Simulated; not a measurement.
## In_Mg (0) in a 54-atom cell of MgO (Fm-3m)

How does the lattice of MgO (Fm-3m) respond to In_Mg at charge 0, and which states lie at the filling edge? The model is a cell of 54 host atoms with 1 Mg taken out and 1 In put in.

Method: plane-wave PAW DFT, r2SCAN; relaxation and single points of a defect supercell.

**1. Starting point**

The cell holds 54 atoms: 26 Mg, 27 O and 1 In. Its edges and angles: a = 8.925 Å, b = 8.925 Å, c = 8.925 Å, α = 60.0°, β = 60.0°, γ = 60.0°. It derives from MgO (space group Fm-3m). Nearest the centre at fractional (0.667, 0.667, 0.333): In51 at 0.00 Å, O28 at 2.10 Å, O44 at 2.10 Å, O32 at 2.10 Å, O34 at 2.10 Å, O46 at 2.10 Å, O50 at 2.10 Å, Mg9 at 2.98 Å.

Screening for the image-charge correction: ε∞ = 3.24, ε0 = 10.37, from a response run on this crystal (DFPT, PBEsol) at that run's own cell.

The cell's shortest repeat is 8.9 Å.

Spin is on, and the cell's moment is fixed at 1 μB.

**2. Relaxation, r2SCAN**

Each atom starts 0.05 Å or so off its site in a random direction: a symmetric start keeps its symmetry, and would miss off-centre moves and Jahn–Teller distortions. Forces are taken at one point at (¼, ¼, ¼). The electron count is odd, so at least one spin is unpaired; this run locks the moment at 1 μB.

q0_M1.relax/input.yaml

```yaml
crystal:
  lattice:
    - [0.0, 6.31124291, 6.31124291]
    - [6.31124291, 0.0, 6.31124291]
    - [6.31124291, 6.31124291, 0.0]
  atoms:
    - { symbol: Mg, position: [0.0, 0.0, 0.0] }
    - { symbol: O, position: [0.16666667, 0.16666667, 0.16666667] }
    - { symbol: Mg, position: [0.0, 0.0, 0.33333333] }
    - { symbol: O, position: [0.16666667, 0.16666667, 0.5] }
    - { symbol: Mg, position: [0.0, 0.0, 0.66666667] }
    - { symbol: O, position: [0.16666667, 0.16666667, 0.83333333] }
    - { symbol: Mg, position: [0.0, 0.33333333, 0.0] }
    - { symbol: O, position: [0.16666667, 0.5, 0.16666667] }
    - { symbol: Mg, position: [0.0, 0.33333333, 0.33333333] }
    - { symbol: O, position: [0.16666667, 0.5, 0.5] }
    - { symbol: Mg, position: [0.0, 0.33333333, 0.66666667] }
    - { symbol: O, position: [0.16666667, 0.5, 0.83333333] }
    - { symbol: Mg, position: [0.0, 0.66666667, 0.0] }
    - { symbol: O, position: [0.16666667, 0.83333333, 0.16666667] }
    - { symbol: Mg, position: [0.0, 0.66666667, 0.33333333] }
    - { symbol: O, position: [0.16666667, 0.83333333, 0.5] }
    - { symbol: Mg, position: [0.0, 0.66666667, 0.66666667] }
    - { symbol: O, position: [0.16666667, 0.83333333, 0.83333333] }
    - { symbol: Mg, position: [0.33333333, 0.0, 0.0] }
    - { symbol: O, position: [0.5, 0.16666667, 0.16666667] }
    - { symbol: Mg, position: [0.33333333, 0.0, 0.33333333] }
    - { symbol: O, position: [0.5, 0.16666667, 0.5] }
    - { symbol: Mg, position: [0.33333333, 0.0, 0.66666667] }
    - { symbol: O, position: [0.5, 0.16666667, 0.83333333] }
    - { symbol: Mg, position: [0.33333333, 0.33333333, 0.0] }
    - { symbol: O, position: [0.5, 0.5, 0.16666667] }
    - { symbol: Mg, position: [0.33333333, 0.33333333, 0.33333333] }
    - { symbol: O, position: [0.5, 0.5, 0.5] }
    - { symbol: Mg, position: [0.33333333, 0.33333333, 0.66666667] }
    - { symbol: O, position: [0.5, 0.5, 0.83333333] }
    - { symbol: Mg, position: [0.33333333, 0.66666667, 0.0] }
    - { symbol: O, position: [0.5, 0.83333333, 0.16666667] }
    - { symbol: Mg, position: [0.33333333, 0.66666667, 0.33333333] }
    - { symbol: O, position: [0.5, 0.83333333, 0.5] }
    - { symbol: Mg, position: [0.33333333, 0.66666667, 0.66666667] }
    - { symbol: O, position: [0.5, 0.83333333, 0.83333333] }
    - { symbol: Mg, position: [0.66666667, 0.0, 0.0] }
    - { symbol: O, position: [0.83333333, 0.16666667, 0.16666667] }
    - { symbol: Mg, position: [0.66666667, 0.0, 0.33333333] }
    - { symbol: O, position: [0.83333333, 0.16666667, 0.5] }
    - { symbol: Mg, position: [0.66666667, 0.0, 0.66666667] }
    - { symbol: O, position: [0.83333333, 0.16666667, 0.83333333] }
    - { symbol: Mg, position: [0.66666667, 0.33333333, 0.0] }
    - { symbol: O, position: [0.83333333, 0.5, 0.16666667] }
    - { symbol: Mg, position: [0.66666667, 0.33333333, 0.33333333] }
    - { symbol: O, position: [0.83333333, 0.5, 0.5] }
    - { symbol: Mg, position: [0.66666667, 0.33333333, 0.66666667] }
    - { symbol: O, position: [0.83333333, 0.5, 0.83333333] }
    - { symbol: Mg, position: [0.66666667, 0.66666667, 0.0] }
    - { symbol: O, position: [0.83333333, 0.83333333, 0.16666667] }
    - { symbol: In, position: [0.66666667, 0.66666667, 0.33333333] }
    - { symbol: O, position: [0.83333333, 0.83333333, 0.5] }
    - { symbol: Mg, position: [0.66666667, 0.66666667, 0.66666667] }
    - { symbol: O, position: [0.83333333, 0.83333333, 0.83333333] }
  host:
    repeats: [3, 3, 3]
    atoms:
      - { symbol: Mg, position: [0.0, 0.0, 0.0] }
      - { symbol: O, position: [0.5, 0.5, 0.5] }
basis:
  ecutwfc: 500
  xc_grid: 2
hamiltonian:
  xc: r2scan
  pseudopotentials: { kind: paw, paw: { folder: soft_1 } }
kpoints:
  mp_grid: { grid: [1, 1, 1], shift: [0.25, 0.25, 0.25] }
magnetization:
  spin_polarized: true
  initial_magnetization: 1
  spin_locking: { lock_magnetization: hard }
scf:
  occupations: { method: fixed }
  max_iter: 60
output:
  forces: true
  charged_corrections:
    epsilon: 3.24
    static_epsilon: 10.37
    defect_position: [0.666667, 0.666667, 0.333333]
relax:
  f_tol: 0.02
  max_steps: 80
  random_displacement: { amplitude: 0.05, seed: 8894 }
checkpoint:
  write: "../q0_M1.relax.run"
  compress: false
  write_wavefunctions: true
  write_every: 100000
```

Command:

```bash
$ dft run input.yaml --threads 4 --pin off --max-ram 7536MiB --backend cpu --events-out ev --progress --plain --runs-dir out
```

Numbers of over 12 decimals in the logs are rounded to 6 here.

Output:

```text
[... repeated set-up lines and file paths are left out, and long positions are rounded to six places ...]
Warning: This run holds its total moment fixed (magnetization.spin_locking.lock_magnetization: hard) and mixes its density by anderson or broyden (scf.mixing.algorithm, typed or taken by auto). [...]
Engine: dft, aarch64-unknown-linux-gnu
Pseudopotentials: kind: paw
Pseudopotential: Mg, paw, valence charge 10, recommended cutoff 500 eV (meta_gga), soft_1/Mg.paw
Pseudopotential: O, paw, valence charge 6, recommended cutoff 500 eV (meta_gga), soft_1/O.paw
Pseudopotential: In, paw, valence charge 13, recommended cutoff 500 eV (meta_gga), soft_1/In.paw
Functional definition: r2SCAN
  parameter k0 = 0.174
  parameter k1 = 0.065
  parameter a1 = 4.9479
  exchange = r2scan_x(k0 = k0, k1 = k1, a1 = a1)
  correlation = r2scan_c
Crystal: 54 atoms, lattice volume = 502.776 Å³
Basis set: ecut = 500 eV, 12675 PW (Γ), exchange–correlation on 144×144×144 points (8 copies of the dense FFT grid, shifted against one another)
Bands: 272, of which v1, the nominal top of the filled ones, is band 218 counted from 1 (217 counted from 0)
Symmetry: 1 space group operations
k-points: 1
Non-local potential: Mg, projectors of the file, l = 0: 3, l = 1: 2, l = 2: 1
Non-local potential: O, projectors of the file, l = 0: 2, l = 1: 2, l = 2: 1
Non-local potential: In, projectors of the file, l = 0: 2, l = 1: 2, l = 2: 2, l = 3: 1
PAW form: soft (Blöchl's): semilocal exchange-correlation on the pseudo side does not see the compensation charge
PAW frozen core: Mg, regenerated for the run's functional (the file was generated under x = pbe(κ = 0.804, μ = 0.219515), c = pbe(β = 0.066725))
PAW frozen core: O, regenerated for the run's functional (the file was generated under x = pbe(κ = 0.804, μ = 0.219515), c = pbe(β = 0.066725))
PAW frozen core: In, regenerated for the run's functional (the file was generated under x = pbe(κ = 0.804, μ = 0.219515), c = pbe(β = 0.066725))
PAW one-centre angular grid: Mg, 302 points (default); XC on 224 Gauss nodes
PAW one-centre angular grid: O, 302 points (default); XC on 160 Gauss nodes
PAW one-centre angular grid: In, 590 points (default); XC on 160 Gauss nodes
Initial density: superposition of atomic densities (chi_scale 0.1, normalization cell, long waves kept (reshape's long-wave potential 0.06 eV rms))
Starting moments: Σ|m| = 1 μB on 54 of 54 sites
Initial wavefunctions: pseudopotential atomic-orbital guess
Functional: x = r2scan, c = r2scan; τ floored in thin density (d = 2e-4 eV/Å³)
SCF iter   1: F=—  HF=-71120.943417 eV  |F-HF|=—  |Δ(HF+E_count)|=         —  Δρ=4.14e-2 (↑3.75e-2 ↓4.14e-2)  dr2=1.74e1  dr2_τ=4.99e-1  dr2_m=2.30e-2  M=1.000 μB ∫|m|=1.003 μB  β_m=1.20  ethr=3.10e-3  ⟨swp⟩=5.0  Hψ=1572  notcnv=0  defer=98
preconditioner: auto → Resta (q_TF=auto, 2.663 Å⁻¹)  ε∞=3.1  [insulator: Δε(μ)=1.965 eV  Ē_g=17.410 eV  n_scr=168 (ndim 8)  ℏωp=25.0 eV  f_vac=0.000  ε∞_Penn≈3.1]
spin=Collinear: Resta preconditioning applied to the charge; magnetization (m = ρ↑ − ρ↓) channel mixes plain (no charge-response kernel on spin).
SCF iter   2: F=—  HF=-71126.600664 eV  |F-HF|=—  |Δ(HF+E_count)|=    5.66e0  Δρ=2.79e-2 (↑2.79e-2 ↓2.74e-2)  dr2=9.04e0  dr2_τ=8.09e-2  dr2_m=1.33e-3  M=1.000 μB ∫|m|=1.046 μB  β_m=1.20  ethr=3.10e-3  ⟨swp⟩=3.0  Hψ=999  notcnv=0  defer=101  κ⁻¹=1.0e0(r=1)
SCF iter   3: F=—  HF=-71130.391454 eV  |F-HF|=—  |Δ(HF+E_count)|=    3.79e0  Δρ=9.15e-3 (↑8.50e-3 ↓9.15e-3)  dr2=9.75e-1  dr2_τ=2.00e-2  dr2_m=3.88e-3  M=1.000 μB ∫|m|=1.066 μB  β_m=1.20  ethr=2.08e-3  ⟨swp⟩=3.0  Hψ=852  notcnv=0  defer=100  κ⁻¹=9.3e-2(r=2)
SCF iter   4: F=—  HF=-71131.291788 eV  |F-HF|=—  |Δ(HF+E_count)|=   9.00e-1  Δρ=4.45e-3 (↑4.20e-3 ↓4.45e-3)  dr2=1.64e-1  dr2_τ=3.56e-3  dr2_m=7.56e-4  M=1.000 μB ∫|m|=1.068 μB  β_m=1.20  ethr=2.24e-4  ⟨swp⟩=3.0  Hψ=930  notcnv=0  defer=105  κ⁻¹=7.0e-3(r=3)
SCF iter   5: F=—  HF=-71131.376971 eV  |F-HF|=—  |Δ(HF+E_count)|=   8.52e-2  Δρ=1.57e-3 (↑1.57e-3 ↓1.29e-3)  dr2=1.96e-2  dr2_τ=3.19e-4  dr2_m=1.28e-3  M=1.000 μB ∫|m|=1.062 μB  β_m=1.20  ethr=3.76e-5  ⟨swp⟩=2.0  Hψ=891  notcnv=0  defer=105  κ⁻¹=2.7e-3(r=4)
SCF iter   6: F=—  HF=-71131.393230 eV  |F-HF|=—  |Δ(HF+E_count)|=   1.63e-2  Δρ=5.43e-4 (↑5.29e-4 ↓5.43e-4)  dr2=2.63e-3  dr2_τ=6.91e-5  dr2_m=1.18e-5  M=1.000 μB ∫|m|=1.061 μB  β_m=1.20  ethr=4.50e-6  ⟨swp⟩=2.0  Hψ=956  notcnv=0  defer=105  κ⁻¹=2.4e-4(r=5)
SCF iter   7: F=—  HF=-71131.398488 eV  |F-HF|=—  |Δ(HF+E_count)|=   5.26e-3  Δρ=2.51e-4 (↑2.51e-4 ↓2.49e-4)  dr2=4.39e-4  dr2_τ=1.62e-5  dr2_m=1.09e-6  M=1.000 μB ∫|m|=1.061 μB  β_m=1.20  ethr=6.05e-7  ⟨swp⟩=3.0  Hψ=937  notcnv=0  defer=105  κ⁻¹=2.1e-5(r=6)
SCF iter   8: F=—  HF=-71131.399716 eV  |F-HF|=—  |Δ(HF+E_count)|=   1.23e-3  Δρ=1.26e-4 (↑1.26e-4 ↓1.24e-4)  dr2=1.17e-4  dr2_τ=4.84e-6  dr2_m=2.09e-7  M=1.000 μB ∫|m|=1.061 μB  β_m=1.20  ethr=1.01e-7  ⟨swp⟩=2.0  Hψ=841  notcnv=0  defer=105  κ⁻¹=8.9e-6(r=7)
SCF iter   9: F=—  HF=-71131.400001 eV  |F-HF|=—  |Δ(HF+E_count)|=   2.85e-4  Δρ=2.96e-5 (↑2.96e-5 ↓2.89e-5)  dr2=8.36e-6  dr2_τ=1.71e-7  dr2_m=3.91e-8  M=1.000 μB ∫|m|=1.061 μB  β_m=1.20  ethr=2.70e-8  ⟨swp⟩=2.0  Hψ=887  notcnv=0  defer=105  κ⁻¹=5.6e-7(r=8)
SCF iter  10: F=—  HF=-71131.400009 eV  |F-HF|=—  |Δ(HF+E_count)|=   7.77e-6  Δρ=1.88e-5 (↑1.84e-5 ↓1.88e-5)  dr2=3.10e-6  dr2_τ=6.30e-8  dr2_m=7.70e-9  M=1.000 μB ∫|m|=1.061 μB  β_m=1.20  ethr=1.92e-9  ⟨swp⟩=3.0  Hψ=1165  notcnv=0  κ⁻¹=2.2e-7(r=8)
SCF iter  11: F=-71131.400016 eV  HF=-71131.400015 eV  |F-HF|=2.18e-7  |Δ(HF+E_count)|=   6.79e-6  Δρ=5.05e-6 (↑5.05e-6 ↓4.38e-6)  dr2=2.19e-7  dr2_τ=6.00e-9  dr2_m=6.44e-9  M=1.000 μB ∫|m|=1.061 μB  ethr=7.12e-10  ⟨swp⟩=3.0  Hψ=1383  notcnv=0
SCF 1 converged in 11 iterations: F = -71131.400016 eV  dr2 = 2.19e-7
  greatest PAW one-centre occupation: 1.000 electrons in one spin orbital (limit 2), on the Mg atom at site 8 (counted from 0), in its partial waves of l = 0
relax step   1: F+E_penalty+E_count = -71131.40001563 eV  Δ(F+E_penalty+E_count) = +0.000e0 eV  max|allowed force component| = 2.198e0 eV/Å  Δτ_max = 0.0000 Å  (11 SCF iters, dr2 threshold 1.00e-5 eV, accepted)
[... the SCF cycles and remarks between the steps are left out from here to the last step ...]
relax step   2: F+E_penalty+E_count = -71132.53037270 eV  Δ(F+E_penalty+E_count) = -1.130e0 eV  max|allowed force component| = 1.099e0 eV/Å  Δτ_max = 0.0876 Å  (7 SCF iters, dr2 threshold 1.00e-4 eV, accepted)
relax step   3: F+E_penalty+E_count = -71132.93923664 eV  Δ(F+E_penalty+E_count) = -4.089e-1 eV  max|allowed force component| = 2.184e-1 eV/Å  Δτ_max = 0.0975 Å  (7 SCF iters, dr2 threshold 7.55e-5 eV, accepted)
relax step   4: F+E_penalty+E_count = -71132.94889637 eV  Δ(F+E_penalty+E_count) = -9.660e-3 eV  max|allowed force component| = 3.363e-2 eV/Å  Δτ_max = 0.0173 Å  (6 SCF iters, dr2 threshold 2.98e-6 eV, accepted)
SCF iter   1: F=—  HF=-71132.948532 eV  |F-HF|=—  |Δ(HF+E_count)|=         —  Δρ=8.88e-5 (↑8.88e-5 ↓8.60e-5)  dr2=6.83e-5  dr2_τ=5.31e-4  dr2_m=8.62e-6  M=1.000 μB ∫|m|=1.101 μB  β_m=1.20  ethr=1.35e-7  ⟨swp⟩=4.5  Hψ=978  notcnv=0  defer=105
SCF iter   2: F=—  HF=-71132.949097 eV  |F-HF|=—  |Δ(HF+E_count)|=   5.64e-4  Δρ=5.58e-5 (↑5.58e-5 ↓5.58e-5)  dr2=4.26e-5  dr2_τ=8.93e-7  dr2_m=9.87e-8  M=1.000 μB ∫|m|=1.101 μB  β_m=1.20  ethr=1.57e-8  ⟨swp⟩=2.0  Hψ=810  notcnv=0  defer=105  κ⁻¹=1.0e0(r=1)
SCF iter   3: F=—  HF=-71132.949096 eV  |F-HF|=—  |Δ(HF+E_count)|=   5.98e-7  Δρ=3.72e-5 (↑3.62e-5 ↓3.72e-5)  dr2=1.85e-5  dr2_τ=3.62e-7  dr2_m=3.15e-8  M=1.000 μB ∫|m|=1.101 μB  β_m=1.20  ethr=9.80e-9  ⟨swp⟩=1.5  Hψ=532  notcnv=0  defer=105  κ⁻¹=1.0e-2(r=2)
SCF iter   4: F=—  HF=-71132.949099 eV  |F-HF|=—  |Δ(HF+E_count)|=   2.93e-6  Δρ=9.15e-6 (↑9.15e-6 ↓7.65e-6)  dr2=7.53e-7  dr2_τ=1.36e-8  dr2_m=3.12e-8  M=1.000 μB ∫|m|=1.101 μB  β_m=1.20  ethr=4.25e-9  ⟨swp⟩=2.0  Hψ=676  notcnv=0  defer=105  κ⁻¹=7.4e-4(r=3)
SCF iter   5: F=—  HF=-71132.949099 eV  |F-HF|=—  |Δ(HF+E_count)|=   2.15e-7  Δρ=5.10e-6 (↑5.02e-6 ↓5.10e-6)  dr2=2.57e-7  dr2_τ=5.07e-9  dr2_m=1.38e-9  M=1.000 μB ∫|m|=1.101 μB  β_m=1.20  ethr=1.73e-10  ⟨swp⟩=2.0  Hψ=568  notcnv=0  defer=105  κ⁻¹=2.7e-4(r=4)
SCF iter   6: F=-71132.949099 eV  HF=-71132.949099 eV  |F-HF|=1.67e-8  |Δ(HF+E_count)|=   4.96e-8  Δρ=2.43e-6 (↑2.36e-6 ↓2.43e-6)  dr2=5.23e-8  dr2_τ=1.15e-9  dr2_m=2.14e-10  M=1.000 μB ∫|m|=1.101 μB  ethr=2.30e-11  ⟨swp⟩=3.5  Hψ=1508  notcnv=0
SCF 5 converged in 6 iterations: F = -71132.949099 eV  dr2 = 5.23e-8
relax step   5: F+E_penalty+E_count = -71132.94909936 eV  Δ(F+E_penalty+E_count) = -2.030e-4 eV  max|allowed force component| = 9.349e-3 eV/Å  Δτ_max = 0.0030 Å  (6 SCF iters, accepted)
NSCF: frozen V_eff on 1 k-points
the band table was solved once a step of the walk had ended and its energy, with any forces and stress, was formed, with the checks that follow a solve (2249 applications of the Hamiltonian). They found nothing against the state; [...]
iter 1 solved again at ethr=1.20e-11 eV; its pass at ethr=3.10e-3 eV (dr2=5.24e-8 eV) is discarded
SCF iter   1: F=—  HF=-71132.949099 eV  |F-HF|=—  |Δ(HF+E_count)|=         —  Δρ=2.43e-6 (↑2.36e-6 ↓2.43e-6)  dr2=5.24e-8  dr2_τ=1.15e-9  dr2_m=2.14e-10  M=1.000 μB ∫|m|=1.101 μB  β_m=1.20  ethr=1.20e-11  ⟨swp⟩=1.0  Hψ=1510  notcnv=0
SCF iter   2: F=-71132.949099 eV  HF=-71132.949099 eV  |F-HF|=1.25e-8  |Δ(HF+E_count)|=   1.01e-8  Δρ=1.74e-6 (↑1.74e-6 ↓1.72e-6)  dr2=2.82e-8  dr2_τ=6.02e-10  dr2_m=7.07e-12  M=1.000 μB ∫|m|=1.101 μB  ethr=1.20e-11  ⟨swp⟩=2.5  Hψ=988  notcnv=0
SCF 6 converged in 2 iterations: F = -71132.949099 eV  dr2 = 2.82e-8
NSCF: frozen V_eff on 1 k-points
the band table was solved once a step of the walk had ended and its energy, with any forces and stress, was formed, with the checks that follow a solve (1583 applications of the Hamiltonian). They found nothing against the state; [...]
SCF converged after 2 iterations
Stability not checked: this state was not tested for a lower state beside it, because the mixer in use, unlike msr1, does not test its closes by its own steps (another_mixer; see scf.mixing.algorithm and scf.lower_state_search)
Magnetization: 1.0000 μB (218.0000 up, 217.0000 down)
Absolute magnetization: 1.0789 μB (∫|ρ↑−ρ↓|, with the PAW one-centre terms)
Spin contamination: 0.0013 ħ² per cell (⟨S²⟩ above its minimum at these occupations)
Per-site moments (μB) at R_I (Å): [(0.00349459, 0.827061), (0.00245128, 0.858934), (0.000903284, 0.866913), [... 51 left out ...]
Free energy (F): -71132.949099 eV
Harris-Foulkes:  -71132.949099 eV  (|F-HF|=1.25e-8)
Internal energy: -71132.949099 eV  (E = F + TS)
E sigma→0 (E₀):  -71132.949099 eV
Fermi energy:    12.862853 (↑ 12.862853, ↓ 7.988875) eV
--- Per-component energies (eV) ---
  E_band       = -8003.735237
  E_kinetic    = 6765.793850
  E_local      = -44878.248678  (includes V_loc(G=0)·N_el)
  E_nonlocal   = 6796.685199
  E_hartree    = 14989.100777
  E_xc         = -2774.995211
  E_vxc        = -3901.602248  (∫ρ·V_xc dr)
  E_paw        = -16601.196805  (= ΣΔE_a)
  E_vpaw       = -3013.526770  (= ΣTr[D̂ρ^β])
  E_aug_tail   = 0.007717  (compensation charges beyond the density's cutoff)
  E_vtau       = 248.954131  (kinetic-family band-sum trace: ∫τ·v_τ [+ j·A + Jᵃ·Aᵃ] dr)
  E_ewald      = -35429.517677
  E_core_change = -0.578271  (= ΣΔE_core)
  E_smearing   = -0.000000  (= −TS)
  E_closure    = -0.000000  (closes the sum)
  Σ components = -71132.949099   (vs F -71132.949099, Δ=0.00e0)
--- Forces (eV/Å), atoms counted from 1 ---
  atom   1  Mg    -0.00069011    -0.00112856     0.00166911
  atom   2  O      0.00150535     0.00201027    -0.00231276
  [... 25 atoms left out ...]
  atom  28  O     -0.00737121    -0.00894846     0.00079040
  [... 3 atoms left out ...]
  atom  32  O     -0.00929455     0.00180180    -0.00919125
  [... 1 atom left out ...]
  atom  34  O     -0.00099515     0.00941015     0.00694220
  atom  35  Mg     0.00088394    -0.00015028    -0.00105249
  [... 8 atoms left out ...]
  atom  44  O      0.00043090    -0.00913678    -0.00804219
  [... 1 atom left out ...]
  atom  46  O      0.00932980    -0.00099468     0.00835290
  atom  47  Mg     0.00022969     0.00098734    -0.00127676
  [... 2 atoms left out ...]
  atom  50  O      0.00705015     0.00929150    -0.00117369
  atom  51  In     0.00051987    -0.00040295    -0.00015667
  [... 1 atom left out ...]
  atom  53  Mg    -0.00128282    -0.00153507    -0.00057568
  [... 1 atom left out ...]
  max |Σ_I F_I| component: 1.57e-2 eV/Å
--- Band table (eV) ---
  k-point 0 ↑: bands = ["-66.9281", "-66.9263", "-66.9262", "-66.9259", [... 264 left out ...] "21.5680", "21.6805", "21.7154", "21.7620"]
  k-point 0 ↓: bands = ["-66.9270", "-66.9252", "-66.9251", "-66.9248", [... 264 left out ...] "21.6136", "21.7177", "21.7530", "21.8153"]
--- Relaxed structure (5 steps of the walk, 5 accepted, 0 SCFs on fresh bases) ---
  F+E_penalty+E_count = -71132.94909936 eV   max|allowed force component| = 9.349e-3 eV/Å
  atoms:
    - { symbol: Mg, position: [0.001637, 0.001600, -0.001533] }
    - { symbol: O, position: [0.166381, 0.166356, 0.166838] }
    [... 25 atoms left out ...]
    - { symbol: O, position: [0.490044, 0.489980, 0.509893] }
    [... 3 atoms left out ...]
    - { symbol: O, position: [0.490006, 0.842597, 0.157310] }
    [... 1 atom left out ...]
    - { symbol: O, position: [0.490190, 0.842761, 0.510061] }
    - { symbol: Mg, position: [0.329449, 0.666368, 0.670650] }
    [... 8 atoms left out ...]
    - { symbol: O, position: [0.842611, 0.489973, 0.157325] }
    [... 1 atom left out ...]
    - { symbol: O, position: [0.842785, 0.490147, 0.510071] }
    - { symbol: Mg, position: [0.666410, 0.329407, 0.670646] }
    [... 2 atoms left out ...]
    - { symbol: O, position: [0.842772, 0.842779, 0.157477] }
    - { symbol: In, position: [0.666411, 0.666373, 0.333682] }
    [... 1 atom left out ...]
    - { symbol: Mg, position: [0.666415, 0.666377, 0.670665] }
    [... 1 atom left out ...]
```

It took 1.9 min on 4 threads of Arm Neoverse V2, shared host; peak memory 2.5 GiB; 7.5 min of CPU time.

Step by step:

```
step  energy less that of the first step (eV)  largest force component (eV/Å)
   1                                   0.0000                          2.1981
   2                                  -1.1304                          1.0988
   3                                  -1.5392                          0.2184
   4                                  -1.5489                          0.0336
   5                                  -1.5491                          0.0093
```

The atoms that moved most (Å, from the sites as typed, ahead of the random displacement, the mean shift of all atoms taken out):

```
atom      dx      dy      dz  length
 O50   0.001   0.001   0.123   0.123
 O32  -0.001  -0.123  -0.001   0.123
 O44  -0.123  -0.001  -0.001   0.123
 O34   0.123   0.001   0.001   0.123
 O46   0.001   0.123   0.001   0.123
 O28  -0.001  -0.001  -0.122   0.122
Mg39   0.023   0.000   0.023   0.033
Mg15   0.000   0.023   0.023   0.033
```

The largest force component ends at 0.0093 eV/Å, within the tolerance of 0.02 eV/Å. The energy fell by 1.55 eV, counted from the randomly displaced start.

Neighbours of In51 at the end:

```
atom  distance (Å)
 O44         2.226
 O28         2.226
 O46         2.226
 O50         2.226
 O34         2.226
 O32         2.226
Mg13         3.007
Mg37         3.007
 Mg9         3.008
Mg21         3.008
Mg35         3.008
Mg47         3.008
Mg15         3.008
Mg39         3.008
Mg49         3.008
Mg33         3.008
```

[end of part 1 of 2]

[Logs are printed without paths, hosts, clocks, repeated set-up lines and the standing remarks that a program may print on its own settings, such as how far it seeks lower states.]

[Hosts, paths, dates, database ids (printed as entryN), source tags and the programs' standing remarks are cut or masked in the printed files.]

[A defect's name tells the site on which it was built; relaxed atoms can leave that site.]

[For some hosts the program warned that the k-mesh of the response run may be too coarse for force constants and the static dielectric constant; such warnings are not shown here.]
